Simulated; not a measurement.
# Magnetic state of Mn3SnN from several starts

Does Mn3SnN prefer parallel or opposed moments?

Program: an electronic-structure code. Level of theory: LDA; plane-wave spin-polarised DFT, collinear, default PAW files, self-consistent single point. Results are calculated unless marked as measured.

## 1. Starting point

Symmetry: Pm-3m, No. 221, cubic system. The conventional cell has a = 4.060 Å, b = 4.060 Å, c = 4.060 Å, α = 90.00°, β = 90.00°, γ = 90.00°. Nearest to Mn lie 2 N at 2.03 Å. Nearest to Sn lie 12 Mn at 2.87 Å. Nearest to N lie 6 Mn at 2.03 Å. Farther neighbours and most contacts between anions are not listed.

## 2. Run 1 (ferro +++)

A self-consistent run from these starting moments shows which magnetic state they lead to.

All moments start parallel, the simplest order.

The input, input.yaml:

```yaml
crystal:
  lattice:
    - [4.06, 0.0, 0.0]
    - [0.0, 4.06, 0.0]
    - [0.0, 0.0, 4.06]
  atoms:
    - { symbol: Mn, position: [0.0, 0.5, 0.5], spin: 3.5 }
    - { symbol: Mn, position: [0.5, 0.0, 0.5], spin: 3.5 }
    - { symbol: Mn, position: [0.5, 0.5, 0.0], spin: 3.5 }
    - { symbol: Sn, position: [0.0, 0.0, 0.0] }
    - { symbol: "N", position: [0.5, 0.5, 0.5] }
magnetization:
  spin_polarized: true
kpoints:
  mp_grid: { grid: [10, 10, 10] }
hamiltonian:
  xc: lda
scf:
  occupations: { method: fermi_dirac, width: 0.05 }
  lower_state_search: "off"
checkpoint:
  write: ground.run
  compress: false
  write_wavefunctions: false
  write_every: 100000
output:
  write_density: true
  write_potential: true
  elf: true
  volumetric_format: npy
```

Started as:

```console
$ dft run input.yaml --threads 4 --pin off --max-ram 8192MiB --backend cpu --events-out ev --progress --plain --runs-dir out
```

Numbers of over 12 decimals in the logs are rounded to 6 here.

What it wrote:

```text
Engine: dft, x86_64-unknown-linux-gnu
Pseudopotentials: kind: paw
Pseudopotential: Mn, paw, valence charge 15, recommended cutoff 420 eV (normal), Mn.paw
Pseudopotential: Sn, paw, valence charge 14, recommended cutoff 420 eV (normal), Sn.paw
Pseudopotential: N, paw, valence charge 5, recommended cutoff 420 eV (normal), N.paw
Functional definition: SPW92
  exchange = slater_x
  correlation = pw_c
Crystal: 5 atoms, lattice volume = 66.923 Å³
Basis set: ecut = 420 eV, 1357 PW (Γ)
Bands: 45, of which v1, the nominal top of the filled ones, is band 32 counted from 1 (31 counted from 0)
Symmetry: 48 space group operations
Space group: Pm-3m (ITA 221), of the structure as read, at distance tolerance 4.1e-5 Å
Magnetic group: BNS 221.92 (UNI 1594), of the structure as read, at distance tolerance 4.1e-5 Å
k-points: 56 of 1000
Non-local potential: Mn, projectors of the file, l = 0: 3, l = 1: 2, l = 2: 3, l = 3: 1
Non-local potential: Sn, projectors of the file, l = 0: 2, l = 1: 2, l = 2: 2, l = 3: 2
Non-local potential: N, projectors of the file, l = 0: 2, l = 1: 2, l = 2: 1
PAW form: soft (Blöchl's): semilocal exchange-correlation on the pseudo side does not see the compensation charge
PAW frozen core: Mn, regenerated for the run's functional, and the local potential with it (the file was generated under x = pbe(κ = 0.804, μ = 0.219515), c = pbe(β = 0.066725))
PAW frozen core: Sn, regenerated for the run's functional, and the local potential with it (the file was generated under x = pbe(κ = 0.804, μ = 0.219515), c = pbe(β = 0.066725))
PAW frozen core: N, regenerated for the run's functional, and the local potential with it (the file was generated under x = pbe(κ = 0.804, μ = 0.219515), c = pbe(β = 0.066725))
PAW one-centre angular grid: Mn, 590 points (default); XC on 64 Gauss nodes
PAW one-centre angular grid: Sn, 590 points (default); XC on 64 Gauss nodes
PAW one-centre angular grid: N, 110 points (default); XC on 64 Gauss nodes
Initial density: superposition of atomic densities (chi_scale 0.1, normalization cell, long waves kept (reshape's long-wave potential 0.01 eV rms))
Starting moments: Σ|m| = 10.5 μB on 3 of 5 sites
Initial wavefunctions: pseudopotential atomic-orbital guess
Functional: x = slater, c = lda
SCF iter   1: F=—  HF=-17778.543231 eV  |F-HF|=—  |Δ(HF+E_count)|=         —  Δρ=7.78e-2 (↑4.53e-2 ↓7.78e-2)  dr2=9.03e0  dr2_m=6.16e-1  M=8.169 μB ∫|m|=8.696 μB  β_m=0.30  ethr=3.10e-3  ⟨swp⟩=6.8  Hψ=17973  notcnv=0  defer=7
preconditioner: auto → Kerker (q_TF=auto, 2.708 Å⁻¹)  [metal: Δε(μ)=0.007 eV  Ē_g=11.608 eV  σ=0.050 eV  W_gap=0.03  n_scr=26 (ndim 8)  ℏωp=28.7 eV  f_vac=0.000  D(μ)=7.09/eV (n_scr^D=92)]
spin=Collinear: Kerker preconditioning applied to the charge; magnetization (m = ρ↑ − ρ↓) channel mixes plain (no charge-response kernel on spin).
SCF iter   2: F=—  HF=-17777.200536 eV  |F-HF|=—  |Δ(HF+E_count)|=    1.34e0  Δρ=3.40e-2 (↑3.11e-2 ↓3.40e-2)  dr2=1.06e0  dr2_m=4.81e-1  M=8.514 μB ∫|m|=8.936 μB  β_m=0.30  ethr=3.10e-3  ⟨swp⟩=3.2  Hψ=9258  notcnv=0  defer=348
Mixer restart at iter 2: flushing history
spin-set hold released at iteration 2 (the charge has settled, or the pull on large starting moments outlasts its swing): the magnetisation degrees of freedom join the quasi-Newton model from the next iteration; the mixer history was flushed
SCF iter   3: F=—  HF=-17777.106622 eV  |F-HF|=—  |Δ(HF+E_count)|=   9.39e-2  Δρ=2.70e-2 (↑2.70e-2 ↓2.50e-2)  dr2=5.23e-1  dr2_m=3.29e-1  M=8.386 μB ∫|m|=8.820 μB  β_m=0.65  ethr=1.65e-3  ⟨swp⟩=2.0  Hψ=6367  notcnv=0  defer=334
SCF iter   4: F=—  HF=-17777.079867 eV  |F-HF|=—  |Δ(HF+E_count)|=   2.68e-2  Δρ=1.35e-2 (↑5.61e-3 ↓1.35e-2)  dr2=1.40e-1  dr2_m=3.39e-2  M=7.779 μB ∫|m|=8.312 μB  β_m=0.62  ethr=8.17e-4  ⟨swp⟩=3.1  Hψ=9182  notcnv=0  defer=334
SCF iter   5: F=—  HF=-17777.066720 eV  |F-HF|=—  |Δ(HF+E_count)|=   1.31e-2  Δρ=1.16e-2 (↑1.16e-2 ↓3.21e-3)  dr2=5.06e-2  dr2_m=3.02e-2  M=7.540 μB ∫|m|=8.074 μB  β_m=0.81  ethr=2.19e-4  ⟨swp⟩=2.9  Hψ=8214  notcnv=0  defer=335
SCF iter   6: F=—  HF=-17777.069972 eV  |F-HF|=—  |Δ(HF+E_count)|=   3.25e-3  Δρ=4.09e-3 (↑2.79e-3 ↓4.09e-3)  dr2=2.63e-3  dr2_m=6.66e-3  M=7.174 μB ∫|m|=7.746 μB  β_m=0.91  ethr=7.91e-5  ⟨swp⟩=2.7  Hψ=8628  notcnv=0  defer=337
SCF iter   7: F=—  HF=-17777.074673 eV  |F-HF|=—  |Δ(HF+E_count)|=   4.70e-3  Δρ=3.21e-3 (↑1.58e-3 ↓3.21e-3)  dr2=2.07e-3  dr2_m=3.31e-3  M=6.934 μB ∫|m|=7.522 μB  β_m=0.95  ethr=4.11e-6  ⟨swp⟩=2.0  Hψ=8319  notcnv=0  defer=337
SCF iter   8: F=—  HF=-17777.079238 eV  |F-HF|=—  |Δ(HF+E_count)|=   4.57e-3  Δρ=4.06e-3 (↑4.06e-3 ↓1.51e-3)  dr2=5.03e-3  dr2_m=4.51e-3  M=6.591 μB ∫|m|=7.196 μB  β_m=0.39  ethr=3.23e-6  ⟨swp⟩=2.0  Hψ=7852  notcnv=0  defer=337
SCF iter   9: F=—  HF=-17777.082801 eV  |F-HF|=—  |Δ(HF+E_count)|=   3.56e-3  Δρ=2.83e-3 (↑2.83e-3 ↓1.68e-3)  dr2=2.06e-3  dr2_m=2.88e-3  M=6.269 μB ∫|m|=6.892 μB  β_m=0.34  ethr=3.23e-6  ⟨swp⟩=2.2  Hψ=8701  notcnv=0  defer=337
SCF iter  10: F=—  HF=-17777.086715 eV  |F-HF|=—  |Δ(HF+E_count)|=   3.91e-3  Δρ=2.63e-3 (↑2.63e-3 ↓1.19e-3)  dr2=2.79e-3  dr2_m=1.85e-3  M=5.865 μB ∫|m|=6.505 μB  β_m=0.70  ethr=3.22e-6  ⟨swp⟩=2.1  Hψ=8097  notcnv=0  defer=337
SCF iter  11: F=—  HF=-17777.088403 eV  |F-HF|=—  |Δ(HF+E_count)|=   1.69e-3  Δρ=1.48e-3 (↑9.58e-4 ↓1.48e-3)  dr2=2.49e-3  dr2_m=3.72e-4  M=5.172 μB ∫|m|=5.822 μB  β_m=1.00  ethr=3.22e-6  ⟨swp⟩=2.1  Hψ=8606  notcnv=0  defer=344
SCF iter  12: F=—  HF=-17777.088386 eV  |F-HF|=—  |Δ(HF+E_count)|=   1.67e-5  Δρ=1.27e-3 (↑8.19e-4 ↓1.27e-3)  dr2=3.62e-4  dr2_m=4.08e-4  M=5.620 μB ∫|m|=6.253 μB  β_m=0.82  ethr=3.22e-6  ⟨swp⟩=2.1  Hψ=9834  notcnv=0  defer=353
SCF iter  13: F=—  HF=-17777.088489 eV  |F-HF|=—  |Δ(HF+E_count)|=   1.03e-4  Δρ=6.75e-4 (↑6.75e-4 ↓5.11e-4)  dr2=4.89e-5  dr2_m=1.98e-4  M=5.256 μB ∫|m|=5.896 μB  β_m=0.83  ethr=5.66e-7  ⟨swp⟩=2.4  Hψ=9149  notcnv=0  defer=353
SCF iter  14: F=—  HF=-17777.088773 eV  |F-HF|=—  |Δ(HF+E_count)|=   2.84e-4  Δρ=1.81e-4 (↑9.53e-5 ↓1.81e-4)  dr2=1.80e-5  dr2_m=2.60e-6  M=5.414 μB ∫|m|=6.052 μB  β_m=0.92  ethr=7.64e-8  ⟨swp⟩=2.4  Hψ=9121  notcnv=0  defer=353
SCF iter  15: F=—  HF=-17777.088769 eV  |F-HF|=—  |Δ(HF+E_count)|=   4.24e-6  Δρ=1.22e-4 (↑1.12e-4 ↓1.22e-4)  dr2=7.92e-6  dr2_m=4.05e-6  M=5.433 μB ∫|m|=6.072 μB  β_m=0.96  ethr=2.81e-8  ⟨swp⟩=2.2  Hψ=6610  notcnv=0  defer=353
iter 16 met the thresholds in force, and the SCF goes on: an eigenvalue changes by 0.73 meV, over its tolerance of 0.50 meV (output.eigenvalues, Limitations)
SCF iter  16: F=-17777.088770 eV  HF=-17777.088770 eV  |F-HF|=5.76e-8  |Δ(HF+E_count)|=   1.21e-6  Δρ=9.09e-6 (↑7.56e-6 ↓9.09e-6)  dr2=3.74e-8  dr2_m=2.14e-8  M=5.417 μB ∫|m|=6.056 μB  β_m=0.86  ethr=1.56e-10  ⟨swp⟩=8.3  Hψ=23221  notcnv=0
SCF iter  17: F=-17777.088770 eV  HF=-17777.088770 eV  |F-HF|=2.71e-9  |Δ(HF+E_count)|=   4.90e-9  Δρ=4.67e-6 (↑1.28e-6 ↓4.67e-6)  dr2=6.81e-9  dr2_m=2.71e-9  M=5.419 μB ∫|m|=6.058 μB  ethr=5.85e-11  ⟨swp⟩=1.2  Hψ=13297  notcnv=0
SCF 1 converged in 17 iterations: F = -17777.088770 eV  dr2 = 6.81e-9
  greatest PAW one-centre occupation: 1.002 electrons in one spin orbital (limit 2), on the Mn atom at site 1 (counted from 0), in its partial waves of l = 1
SCF converged after 17 iterations
an eigenvalue changed by more than its tolerance at an iteration that met the thresholds in force, so the SCF went on 1 time: the last check found none over its tolerance
Magnetization: 5.4187 μB (34.7093 up, 29.2907 down)
Absolute magnetization: 6.0599 μB (∫|ρ↑−ρ↓|, with the PAW one-centre terms)
Spin contamination: 0.1026 ħ² per cell (⟨S²⟩ above its minimum at these occupations)
Per-site moments (μB) at R_I (Å): [(1.695068, 0.837375), (1.695068, 0.837375), (1.695068, 0.837375), (-0.114720, 1.184227), (-0.113557, 0.837375)]
Free energy (F): -17777.088770 eV
Harris-Foulkes:  -17777.088770 eV  (|F-HF|=2.71e-9)
Internal energy: -17777.027515 eV  (E = F + TS)
E sigma→0 (E₀):  -17777.058142 eV
Entropy (-TS):   -0.061256 eV (-12.251 meV/atom)
Fermi energy:    15.218180 eV
--- Per-component energies (eV) ---
  E_band       = -684.864894
  E_kinetic    = 1235.442981
  E_local      = -6556.876067  (includes V_loc(G=0)·N_el)
  E_nonlocal   = 761.355317
  E_hartree    = 2883.901841
  E_xc         = -774.612493
  E_vxc        = -607.482446  (∫ρ·V_xc dr)
  E_paw        = -7847.811578  (= ΣΔE_a)
  E_vpaw       = -1285.106247  (= ΣTr[D̂ρ^β])
  E_aug_tail   = 0.000055  (compensation charges beyond the density's cutoff)
  E_ewald      = -7480.084373
  E_core_change = 1.656801  (= ΣΔE_core)
  E_smearing   = -0.061256  (= −TS)
  E_closure    = 0.000000  (closes the sum)
  Σ components = -17777.088770   (vs F -17777.088770, Δ=0.00e0)
--- Band table (eV; the first three rows and the last of 112) ---
  k-point 0 ↑: bands = [... 28 lower, 13.9517, 13.9517, 14.2774, 14.2774, 15.0841, 15.1376, 15.1376, 15.1376, ... 9 higher]
  k-point 1 ↑: bands = [... 28 lower, 13.9073, 13.9269, 14.1408, 14.2766, 15.0415, 15.1241, 15.1241, 15.1377, ... 9 higher]
  k-point 2 ↑: bands = [... 28 lower, 13.8580, 13.8580, 13.8595, 14.2721, 14.9174, 15.0970, 15.0970, 15.1380, ... 9 higher]
  k-point 55 ↓: bands = [... 28 lower, 14.9273, 14.9273, 14.9273, 16.1289, 16.1289, 16.7931, 16.7931, 16.7931, ... 9 higher]
```

Run time: 11 s. Hardware: 4 threads of Intel Xeon Platinum 8488C (Sapphire Rapids), shared host; peak memory 0.6 GiB.

The column dr2 measures how far the density is from self-consistency, as an energy; F and HF (Harris–Foulkes) agree once it is small.

Site moment by atom:

```tsv
atom	site moment (μB)
Mn1	1.70
Mn2	1.70
Mn3	1.70
Sn4	-0.11
N5	-0.11
```

The run ends ferromagnetic, with moments up to 1.70 μB.

Spin density in the ac plane at fractional y = 0.500, with atoms of Mn and N within 0.2 Å of it.

Ten even steps from '0' (-0.1 e/Å³) to '9' (3.3 e/Å³), each cell a mean:
```
00000156310000
00000112100000
00000000000000
00000000000000
11000000000001
53000000000013
95100000000026
74100000000015
21000000000011
00000000000000
00000000000000
00000011000000
00000145310000
00000279510000
```
Columns run along a (4.1 Å), rows up along c (4.1 Å). Atoms in or near the plane, at fractional coordinates: Mn at (0.00, 0.50), Mn at (0.50, 0.00), N at (0.50, 0.50).

Valence density in the ac plane at fractional y = 0.500, with atoms of Mn and N within 0.2 Å of it. It is the smooth field of the valence electrons, not physical close to the nuclei.

Ten steps, logarithmic in the rise over the least value, from '_' (0 e/Å³) to '@' (24 e/Å³), each cell a mean:
```
________--**%%@@##++..______
________::==**##++--..______
________....::--::..________
::....__....::::::..____....
**++::....::--==--::....--++
%%##==::::--++++==--::::++##
@@%%++::--==++++++==::--##@@
@@%%++::::==++++++--::::**%%
**++--..::--====--::....==**
--::......::::--::......::--
..______....::::::..________
________..--++++==::..______
________::++%%%%##++..______
______..--**@@@@%%**::______
```
Columns run along a (4.1 Å), rows up along c (4.1 Å). Atoms in or near the plane, at fractional coordinates: Mn at (0.00, 0.50), Mn at (0.50, 0.00), N at (0.50, 0.50).

ELF in the ac plane at fractional y = 0.500, with atoms of Mn and N within 0.2 Å of it. It is the smooth field of the valence electrons, not physical close to the nuclei.

Ten even steps from '0' (0.13) to '9' (0.88), each cell a mean:
```
11101489740011
11110255410111
00110000000110
00011233321000
43004788862014
86205865783047
98306820583059
97206852683058
54104788872024
21002466541001
00110000001110
11110123200111
11101478630011
11102599840011
```
Columns run along a (4.1 Å), rows up along c (4.1 Å). Atoms in or near the plane, at fractional coordinates: Mn at (0.00, 0.50), Mn at (0.50, 0.00), N at (0.50, 0.50).

## 3. Run 2 (ferri ++−)

Now an order with opposed moments, at the same cutoff and smearing.

input.yaml, the sections that differ from step 2:

```yaml
crystal:
  lattice:
    - [4.06, 0.0, 0.0]
    - [0.0, 4.06, 0.0]
    - [0.0, 0.0, 4.06]
  atoms:
    - { symbol: Mn, position: [0.0, 0.5, 0.5], spin: 3.5 }
    - { symbol: Mn, position: [0.5, 0.0, 0.5], spin: 3.5 }
    - { symbol: Mn, position: [0.5, 0.5, 0.0], spin: -3.5 }
    - { symbol: Sn, position: [0.0, 0.0, 0.0] }
    - { symbol: "N", position: [0.5, 0.5, 0.5] }
# magnetization, kpoints, hamiltonian, scf, checkpoint: as in step 2
# output: removed
```

What it wrote:

```text
[...]
Crystal: 5 atoms, lattice volume = 66.923 Å³
Basis set: ecut = 420 eV, 1357 PW (Γ)
Bands: 45, of which v1, the nominal top of the filled ones, is band 32 counted from 1 (31 counted from 0)
Symmetry: 16 space group operations
[...]
k-points: 126 of 1000
[...]
Starting moments: Σ|m| = 10.5 μB on 3 of 5 sites
[...]
SCF iter   1: F=—  HF=-17778.778762 eV  |F-HF|=—  |Δ(HF+E_count)|=         —  Δρ=5.88e-2 (↑5.32e-2 ↓5.88e-2)  dr2=7.54e0  dr2_m=3.71e-1  M=2.895 μB ∫|m|=9.057 μB  β_m=0.30  ethr=3.10e-3  ⟨swp⟩=5.8  Hψ=39303  notcnv=0  defer=80
[...]
SCF iter  18: F=-17777.484630 eV  HF=-17777.484631 eV  |F-HF|=7.98e-8  |Δ(HF+E_count)|=   1.33e-7  Δρ=6.84e-6 (↑6.84e-6 ↓4.42e-6)  dr2=8.40e-8  dr2_m=1.37e-9  M=2.597 μB ∫|m|=8.549 μB  ethr=1.87e-11  ⟨swp⟩=1.0  Hψ=30918  notcnv=0
SCF 1 converged in 18 iterations: F = -17777.484630 eV  dr2 = 8.40e-8
[...]
SCF converged after 18 iterations
[...]
Magnetization: 2.5975 μB (33.2987 up, 30.7013 down)
Absolute magnetization: 8.5566 μB (∫|ρ↑−ρ↓|, with the PAW one-centre terms)
[...]
Per-site moments (μB) at R_I (Å): [(2.379450, 0.837375), (2.379450, 0.837375), (-2.414682, 0.837375), (-0.029984, 1.184227), (-0.034393, 0.837375)]
Free energy (F): -17777.484630 eV
[...]
Internal energy: -17777.440591 eV  (E = F + TS)
E sigma→0 (E₀):  -17777.462611 eV
Entropy (-TS):   -0.044040 eV (-8.808 meV/atom)
Fermi energy:    15.259331 eV
[...]
```

Elapsed: 19 s, on 4 threads; peak memory 0.83 GiB.

Site moment by atom:

```tsv
atom	site moment (μB)
Mn1	2.38
Mn2	2.38
Mn3	-2.41
Sn4	-0.03
N5	-0.03
```

The run ends ferrimagnetic, with moments up to 2.41 μB, 79.2 meV an atom below the first run in free energy.

(Continued in part 2 of 2.)

[Logs and program files are shortened in this print: banners, set-up blocks, solver, clock and traceback lines can be left out without a mark of their own.]

[Logs are printed without paths, hosts, clocks, repeated set-up lines and the standing remarks that a program may print on its own settings, such as how far it seeks lower states.]

[Hosts, paths, dates, database ids (printed as entryN), source tags and the programs' standing remarks are cut or masked in the printed files.]

[Where a cell is said to come from a database of computed structures, the database is the Materials Project.]
